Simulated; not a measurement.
# Magnetic state of EuAl2Ge2 from several starts

Does EuAl2Ge2 prefer parallel or opposed moments?

Main program and level: unnamed code; LDA with U = 6 eV on Eu f; plane-wave spin-polarised DFT, collinear, default PAW files, self-consistent single point.

**What experiment says.**

For EuAl2Ge2, trigonal CaAl2Si2-type (flux-grown single crystal, 2 K), “Anisotropic magnetism and electronic structure of trigonal EuAl2Ge2 single crystals” (2023, arxiv:2301.09613) gives, by isothermal magnetization: moment (saturation moment per Eu) 7 ± 0.5 μB [field-saturated moment from magnetization, not the zero-field ordered moment].

## 1. The starting structure

It takes space group P-3m1 (No. 164, trigonal). The conventional cell has a = 4.214 Å, b = 4.214 Å, c = 7.320 Å, α = 90.00°, β = 90.00°, γ = 120.00°. Eu has 6 Ge at 3.13 Å nearest. Nearest to Al lie 4 Ge at 2.53 to 2.71 Å. Nearest to Ge lie 4 Al at 2.53 to 2.71 Å and 3 Eu at 3.13 Å. Farther neighbours are not listed.

## 2. Order 1, typed as ferro +

A self-consistent run from these starting moments shows which magnetic state they lead to.

All moments start parallel, the simplest order.

The input, input.yaml:

```yaml
crystal:
  lattice:
    - [4.214, 0.0, 0.0]
    - [-2.107, 3.6494310515, 0.0]
    - [0.0, 0.0, 7.32]
  atoms:
    - { symbol: Eu, position: [0.0, 0.0, 0.0], spin: 7.0 }
    - { symbol: Al, position: [0.3333333333, 0.6666666667, 0.6383] }
    - { symbol: Al, position: [0.6666666667, 0.3333333333, 0.3617] }
    - { symbol: Ge, position: [0.3333333333, 0.6666666667, 0.2684] }
    - { symbol: Ge, position: [0.6666666667, 0.3333333333, 0.7316] }
magnetization:
  spin_polarized: true
kpoints:
  mp_grid: { grid: [12, 12, 6] }
hamiltonian:
  xc: lda
  hubbard:
    sites: [{ species: Eu, l: f, u_eff: 6.0 }]
    projectors: ortho-atomic
scf:
  occupations: { method: fermi_dirac, width: 0.1 }
  lower_state_search: "off"
checkpoint:
  write: ground.run
  compress: false
  write_wavefunctions: false
  write_every: 100000
```

Launch:

```console
$ dft run input.yaml --threads 4 --pin off --max-ram 8192MiB --backend cpu --events-out ev --progress --plain --runs-dir out
```

Numbers of over 12 decimals in the logs are rounded to 6 here.

The program printed:

```text
Engine: dft, aarch64-unknown-linux-gnu
Pseudopotentials: kind: paw
Pseudopotential: Eu, paw, valence charge 17, recommended cutoff 420 eV (normal), Eu.paw
Pseudopotential: Al, paw, valence charge 3, recommended cutoff 420 eV (normal), Al.paw
Pseudopotential: Ge, paw, valence charge 14, recommended cutoff 420 eV (normal), Ge.paw
Functional definition: SPW92
  exchange = slater_x
  correlation = pw_c
Crystal: 5 atoms, lattice volume = 112.572 Å³
Basis set: ecut = 420 eV, 2203 PW (Γ)
Bands: 35, of which v1, the nominal top of the filled ones, is band 26 counted from 1 (25 counted from 0)
Symmetry: 12 space group operations
Space group: P-3m1 (ITA 164), of the structure as read, at distance tolerance 4.8e-5 Å
Magnetic group: BNS 164.85 (UNI 1315), of the structure as read, at distance tolerance 4.8e-5 Å
k-points: 100 of 864
Non-local potential: Eu, projectors of the file, l = 0: 3, l = 1: 2, l = 2: 2, l = 3: 3
Non-local potential: Al, projectors of the file, l = 0: 2, l = 1: 2, l = 2: 1
Non-local potential: Ge, projectors of the file, l = 0: 2, l = 1: 2, l = 2: 3, l = 3: 1
PAW form: soft (Blöchl's): semilocal exchange-correlation on the pseudo side does not see the compensation charge
PAW frozen core: Eu, regenerated for the run's functional, and the local potential with it (the file was generated under x = pbe(κ = 0.804, μ = 0.219515), c = pbe(β = 0.066725))
PAW frozen core: Al, regenerated for the run's functional, and the local potential with it (the file was generated under x = pbe(κ = 0.804, μ = 0.219515), c = pbe(β = 0.066725))
PAW frozen core: Ge, regenerated for the run's functional, and the local potential with it (the file was generated under x = pbe(κ = 0.804, μ = 0.219515), c = pbe(β = 0.066725))
PAW one-centre angular grid: Eu, 590 points (default); XC on 64 Gauss nodes
PAW one-centre angular grid: Al, 110 points (default); XC on 64 Gauss nodes
PAW one-centre angular grid: Ge, 590 points (default); XC on 64 Gauss nodes
Initial density: superposition of atomic densities (chi_scale 0.1, normalization cell)
Starting moments: Σ|m| = 7 μB on 1 of 5 sites
Initial wavefunctions: pseudopotential atomic-orbital guess
Functional: x = slater, c = lda
SCF iter   1: F=—  HF=-18023.755240 eV  |F-HF|=—  |Δ(HF+E_count)|=         —  Δρ=1.95e-1 (↑1.95e-1 ↓1.46e-1)  dr2=4.49e0  dr2_m=2.98e1  M=7.091 μB ∫|m|=7.486 μB  β_m=1.00  ethr=3.10e-3  ⟨swp⟩=6.3  Hψ=29714  notcnv=0
preconditioner: auto → Kerker (q_TF=auto, 2.391 Å⁻¹)  [metal: Δε(μ)=0.012 eV  Ē_g=17.485 eV  σ=0.100 eV  W_gap=0.03  n_scr=22 (ndim 8)  ℏωp=24.5 eV  f_vac=0.000  D(μ)=0.60/eV (n_scr^D=2)]
spin=Collinear: Kerker preconditioning applied to the charge; magnetization (m = ρ↑ − ρ↓) channel mixes plain (no charge-response kernel on spin).
SCF iter   2: F=—  HF=-18016.488331 eV  |F-HF|=—  |Δ(HF+E_count)|=    7.27e0  Δρ=3.60e-2 (↑3.60e-2 ↓1.71e-2)  dr2=1.79e0  dr2_m=5.28e-1  M=7.027 μB ∫|m|=7.312 μB  β_m=1.00  ethr=3.10e-3  ⟨swp⟩=3.0  Hψ=18400  notcnv=0  defer=488
SCF iter   3: F=—  HF=-18019.099060 eV  |F-HF|=—  |Δ(HF+E_count)|=    2.61e0  Δρ=7.90e-3 (↑7.90e-3 ↓6.84e-3)  dr2=4.41e-1  dr2_m=4.44e-3  M=7.015 μB ∫|m|=7.232 μB  β_m=1.00  ethr=3.10e-3  ⟨swp⟩=3.4  Hψ=12334  notcnv=0  defer=476
SCF iter   4: F=—  HF=-18021.549440 eV  |F-HF|=—  |Δ(HF+E_count)|=    2.45e0  Δρ=4.76e-3 (↑4.76e-3 ↓2.70e-3)  dr2=3.49e-2  dr2_m=6.25e-3  M=7.015 μB ∫|m|=7.209 μB  β_m=0.30  ethr=8.65e-4  ⟨swp⟩=3.4  Hψ=14531  notcnv=0  defer=446
SCF iter   5: F=—  HF=-18023.671772 eV  |F-HF|=—  |Δ(HF+E_count)|=    2.12e0  Δρ=3.81e-3 (↑1.95e-3 ↓3.81e-3)  dr2=2.48e-2  dr2_m=5.86e-3  M=7.016 μB ∫|m|=7.202 μB  β_m=0.30  ethr=6.85e-5  ⟨swp⟩=2.6  Hψ=14620  notcnv=0  defer=397
Mixer restart at iter 5: flushing history
spin-set hold released at iteration 5 (site moments contracting): the magnetisation degrees of freedom join the quasi-Newton model from the next iteration; the mixer history was flushed
SCF iter   6: F=—  HF=-18024.269563 eV  |F-HF|=—  |Δ(HF+E_count)|=   5.98e-1  Δρ=3.59e-3 (↑2.57e-3 ↓3.59e-3)  dr2=1.46e-2  dr2_m=8.16e-3  M=7.014 μB ∫|m|=7.194 μB  β_m=0.62  ethr=4.87e-5  ⟨swp⟩=2.5  Hψ=12267  notcnv=0  defer=397
SCF iter   7: F=—  HF=-18024.780349 eV  |F-HF|=—  |Δ(HF+E_count)|=   5.11e-1  Δρ=1.15e-3 (↑9.38e-4 ↓1.15e-3)  dr2=3.18e-3  dr2_m=9.09e-4  M=7.013 μB ∫|m|=7.183 μB  β_m=0.68  ethr=2.87e-5  ⟨swp⟩=2.5  Hψ=14270  notcnv=0  defer=396
SCF iter   8: F=—  HF=-18024.782227 eV  |F-HF|=—  |Δ(HF+E_count)|=   1.88e-3  Δρ=1.25e-3 (↑1.25e-3 ↓3.62e-4)  dr2=1.83e-3  dr2_m=5.20e-4  M=7.012 μB ∫|m|=7.180 μB  β_m=0.71  ethr=6.23e-6  ⟨swp⟩=2.0  Hψ=10184  notcnv=0  defer=391
SCF iter   9: F=—  HF=-18024.781932 eV  |F-HF|=—  |Δ(HF+E_count)|=   2.95e-4  Δρ=2.10e-4 (↑2.10e-4 ↓2.06e-4)  dr2=5.99e-4  dr2_m=1.62e-6  M=7.013 μB ∫|m|=7.182 μB  β_m=0.76  ethr=3.60e-6  ⟨swp⟩=2.0  Hψ=10889  notcnv=0  defer=391
SCF iter  10: F=—  HF=-18024.781873 eV  |F-HF|=—  |Δ(HF+E_count)|=   5.95e-5  Δρ=1.26e-4 (↑1.26e-4 ↓1.06e-4)  dr2=2.00e-4  dr2_m=6.66e-7  M=7.013 μB ∫|m|=7.182 μB  β_m=0.88  ethr=1.17e-6  ⟨swp⟩=1.1  Hψ=6636  notcnv=0  defer=391
SCF iter  11: F=—  HF=-18024.781850 eV  |F-HF|=—  |Δ(HF+E_count)|=   2.30e-5  Δρ=2.51e-5 (↑2.51e-5 ↓2.13e-5)  dr2=6.19e-6  dr2_m=1.27e-7  M=7.013 μB ∫|m|=7.182 μB  β_m=0.78  ethr=3.92e-7  ⟨swp⟩=2.1  Hψ=8039  notcnv=0  defer=391
SCF iter  12: F=—  HF=-18024.781851 eV  |F-HF|=—  |Δ(HF+E_count)|=   1.10e-6  Δρ=1.12e-5 (↑1.12e-5 ↓8.40e-6)  dr2=5.32e-7  dr2_m=1.59e-8  M=7.013 μB ∫|m|=7.182 μB  β_m=0.74  ethr=1.21e-8  ⟨swp⟩=2.0  Hψ=11886  notcnv=0  defer=389
SCF iter  13: F=—  HF=-18024.781851 eV  |F-HF|=—  |Δ(HF+E_count)|=   3.32e-8  Δρ=5.51e-6 (↑3.96e-6 ↓5.51e-6)  dr2=1.66e-7  dr2_m=6.49e-9  M=7.013 μB ∫|m|=7.182 μB  β_m=0.87  ethr=1.04e-9  ⟨swp⟩=2.0  Hψ=11670  notcnv=0  defer=389
SCF iter  14: F=-18024.781851 eV  HF=-18024.781851 eV  |F-HF|=1.22e-8  |Δ(HF+E_count)|=   2.01e-8  Δρ=1.79e-6 (↑1.79e-6 ↓1.31e-6)  dr2=2.37e-8  dr2_m=6.87e-10  M=7.013 μB ∫|m|=7.182 μB  ethr=1.96e-10  ⟨swp⟩=10.7  Hψ=29281  notcnv=0
SCF 1 converged in 14 iterations: F = -18024.781851 eV  dr2 = 2.37e-8
  greatest PAW one-centre occupation: 1.000 electrons in one spin orbital (limit 2), on the Eu atom at site 0 (counted from 0), in its partial waves of l = 0
SCF converged after 14 iterations
Magnetization: 7.0126 μB (29.0063 up, 21.9937 down)
Absolute magnetization: 7.1810 μB (∫|ρ↑−ρ↓|, with the PAW one-centre terms)
Spin contamination: 0.0416 ħ² per cell (⟨S²⟩ above its minimum at these occupations)
Per-site moments (μB) at R_I (Å): [(6.896667, 1.289962), (-0.00794455, 1.042385), (-0.00794455, 1.042385), (-0.018418, 1.042385), (-0.018418, 1.042385)]
Free energy (F): -18024.781851 eV
Harris-Foulkes:  -18024.781851 eV  (|F-HF|=1.22e-8)
Internal energy: -18024.758590 eV  (E = F + TS)
E sigma→0 (E₀):  -18024.770220 eV
Entropy (-TS):   -0.023261 eV (-4.652 meV/atom)
Fermi energy:    8.726040 eV
--- Per-component energies (eV) ---
  E_band       = -304.073076
  E_kinetic    = 620.860708
  E_local      = -7463.698723  (includes V_loc(G=0)·N_el)
  E_nonlocal   = 1351.116941
  E_hartree    = 3236.465198
  E_xc         = -404.529409
  E_vxc        = -391.114432  (∫ρ·V_xc dr)
  E_hubbard    = 0.203461  (on-site DFT+U / exact-exchange correction)
  E_vhub       = -20.445318  (the Hubbard potential's part of the band-sum identity)
  E_paw        = -10961.245814  (= ΣΔE_a)
  E_vpaw       = -873.721873  (= ΣTr[D̂ρ^β])
  E_aug_tail   = 0.000566  (compensation charges beyond the density's cutoff)
  E_ewald      = -4408.994492
  E_core_change = 5.062974  (= ΣΔE_core)
  E_smearing   = -0.023261  (= −TS)
  E_closure    = -0.000000  (closes the sum)
  Σ components = -18024.781851   (vs F -18024.781851, Δ=0.00e0)
Occupation matrices written to <dir>
```

The job ended after 18 s (4 threads of Arm Neoverse V2, shared host; peak memory 0.96 GiB).

Site moment by atom:

| atom | site moment (μB) |
| --- | --- |
| Eu1 | 6.90 |
| Al2 | -0.01 |
| Al3 | -0.01 |
| Ge4 | -0.02 |
| Ge5 | -0.02 |

The run ends ferromagnetic, with moments up to 6.90 μB.

## 3. Run 2 (antiferro q=(0,1/2,0) +−)

Wavevectors q are in fractions of the reciprocal vectors of the first cell as typed.

Now an order with opposed moments, at the same cutoff and smearing.

This order needs a doubled cell of 10 atoms.

input.yaml, the sections that differ from step 2:

```yaml
crystal:
  lattice:
    - [4.214, 0.0, 0.0]
    - [-4.214, 7.298862103, 0.0]
    - [0.0, 0.0, 7.32]
  atoms:
    - { symbol: Eu, position: [0.0, 0.0, 0.0], spin: 7.0 }
    - { symbol: Eu, position: [0.0, 0.5, 0.0], spin: -7.0 }
    - { symbol: Al, position: [0.3333333333, 0.3333333334, 0.6383] }
    - { symbol: Al, position: [0.3333333333, 0.8333333333, 0.6383] }
    - { symbol: Al, position: [0.6666666667, 0.1666666666, 0.3617] }
    - { symbol: Al, position: [0.6666666667, 0.6666666666, 0.3617] }
    - { symbol: Ge, position: [0.3333333333, 0.3333333334, 0.2684] }
    - { symbol: Ge, position: [0.3333333333, 0.8333333333, 0.2684] }
    - { symbol: Ge, position: [0.6666666667, 0.1666666666, 0.7316] }
    - { symbol: Ge, position: [0.6666666667, 0.6666666666, 0.7316] }
kpoints:
  mp_grid: { grid: [12, 6, 6] }
# magnetization, hamiltonian, scf, checkpoint: as in step 2
```

The program printed:

```text
[...]
Crystal: 10 atoms, lattice volume = 225.144 Å³
Basis set: ecut = 420 eV, 4415 PW (Γ)
Bands: 70, of which v1, the nominal top of the filled ones, is band 51 counted from 1 (50 counted from 0)
Symmetry: 4 space group operations
[...]
k-points: 134 of 432
[...]
Starting moments: Σ|m| = 14 μB on 2 of 10 sites
Starting magnetic order: antiferromagnet; a translation exchanges its spin sublattices: spin-degenerate at every k-point
[...]
WARN: the translation (0, 0.5, 0) carries every atom to within crystal.symmetry.tolerance of an atom of its element with the starting moment reversed, but both spin channels are solved: site 2 translated lies 7.07e-11 (fractional; 3.65e-10 Å) from site 3 (counted from 0 in this solve's list of atoms, which can differ from the deck's where the deck declares a space group, asks for a supercell or sets defects), and one [...]
SCF iter   1: F=—  HF=-36047.634503 eV  |F-HF|=—  |Δ(HF+E_count)|=         —  Δρ=1.73e-1 (↑1.73e-1 ↓1.73e-1)  dr2=9.05e0  dr2_m=5.97e1  M=0.000 μB ∫|m|=14.810 μB  β_m=1.00  ethr=3.10e-3  ⟨swp⟩=6.2  Hψ=80034  notcnv=0  defer=34
[...]
SCF iter  14: F=-36049.559343 eV  HF=-36049.559343 eV  |F-HF|=2.00e-8  |Δ(HF+E_count)|=   4.43e-8  Δρ=1.45e-6 (↑1.44e-6 ↓1.45e-6)  dr2=4.11e-8  dr2_m=9.35e-10  M=-0.000 μB ∫|m|=14.280 μB  ethr=9.80e-11  ⟨swp⟩=3.0  Hψ=45297  notcnv=0
SCF 1 converged in 14 iterations: F = -36049.559343 eV  dr2 = 4.11e-8
[...]
SCF converged after 14 iterations
Magnetization: -0.0000 μB (51.0000 up, 51.0000 down)
Absolute magnetization: 14.2823 μB (∫|ρ↑−ρ↓|, with the PAW one-centre terms)
[...]
Per-site moments (μB) at R_I (Å): [(6.898777, 1.289962), (-6.898777, 1.289962), (-0.00137657, 1.042385), (0.00137657, 1.042385), (0.00137657, 1.042385), (-0.00137657, 1.042385), (0.00217777, 1.042385), (-0.00217777, 1.042385), (-0.00217777, 1.042385), (0.00217777, 1.042385)]
Free energy (F): -36049.559343 eV
[...]
Internal energy: -36049.512609 eV  (E = F + TS)
E sigma→0 (E₀):  -36049.535976 eV
Entropy (-TS):   -0.046734 eV (-4.673 meV/atom)
Fermi energy:    8.734299 eV
[...]
Occupation matrices written to <dir>
```

Elapsed: 93 s, on 4 threads; peak memory 3.5 GiB.

Site moment by atom:

| atom | site moment (μB) |
| --- | --- |
| Eu1 | 6.90 |
| Eu2 | -6.90 |
| Al3 | 0.00 |
| Al4 | 0.00 |
| Al5 | 0.00 |
| Al6 | 0.00 |
| Ge7 | 0.00 |
| Ge8 | 0.00 |
| Ge9 | 0.00 |
| Ge10 | 0.00 |

The run ends antiferromagnetic, with moments up to 6.90 μB, 0.436 meV an atom above the first run in free energy.

## 4. The states side by side

Lowest of the starts tried; no proof of the ground state. Ranking, by row:

| typed order | final state | order kept | energy over the lowest (meV an atom) | energy (meV a magnetic atom) | largest moment (μB) | net moment (μB a cell) | atoms |
| --- | --- | --- | --- | --- | --- | --- | --- |
| ferro + | ferromagnetic | yes | 0 | 0 | 6.897 | 7.013 | 5 |
| antiferro q=(0,1/2,0) +- | antiferromagnetic | yes | 0.436 | 2.179 | 6.899 | 0 | 10 |

## 5. Summary of results

```yaml
lowest_state_found: ferromagnetic (typed ferro +)
largest_site_moment_in_that_state: 6.90 μB
net_moment_a_cell_in_that_state: 7.01 μB
next_state: antiferromagnetic, 2.18 meV a magnetic atom higher
```

**Reading.** Of the runs that finished, the ferromagnetic state from the start «ferro +» lies lowest, with moments up to 6.90 μB, 2.2 meV a magnetic atom below the next, an antiferromagnetic state. The moments on Eu change by no more than 1 % between the orders, so they keep their size. A coupling run on the lowest state with moments reads a negative rotation (-2.5 meV a cell at q = (0.00, 0.00, -0.50) of its cell, a point of a coarse mesh), so another order, collinear or not, may lie lower; for orders in the ranking the self-consistent energies outweigh this reading.

Caveats: Only free energies at a smearing of 0.1 eV are compared; with states at the Fermi level the differences shift at zero width. Only the starts of this study were tried; further patterns, canted and longer-period orders are not in the ranking. Computed site moments are spin alone, and a bulk measurement is set against the net moment of the parallel state; measured ones hold the orbital part as well. The cell is a database entry; whether it is the phase that this substance takes at low temperature was not checked, so the results belong to this structure alone. The program's own search for lower states was off in the run that this rests on. The 4f shell is half filled, so it carries no orbital moment to first order.

Comparison with the measured values:

| quantity | measured | LDA with U = 6 eV on Eu f |
| --- | --- | --- |
| moment (net of the parallel state, a Eu) (μB) | 7 | 7.01 (+0.2 %) |

Measured values from arxiv:2301.09613 (2023).

**Verdict.** The moment is off by +0.2 %. No cell relaxation is part of this session.

[Logs and program files are shortened in this print: banners, set-up blocks, solver, clock and traceback lines can be left out without a mark of their own.]

[Logs are printed without paths, hosts, clocks, repeated set-up lines and the standing remarks that a program may print on its own settings, such as how far it seeks lower states.]

[Hosts, paths, dates, database ids (printed as entryN), source tags and the programs' standing remarks are cut or masked in the printed files.]

[Where a cell is said to come from a database of computed structures, the database is the Materials Project.]
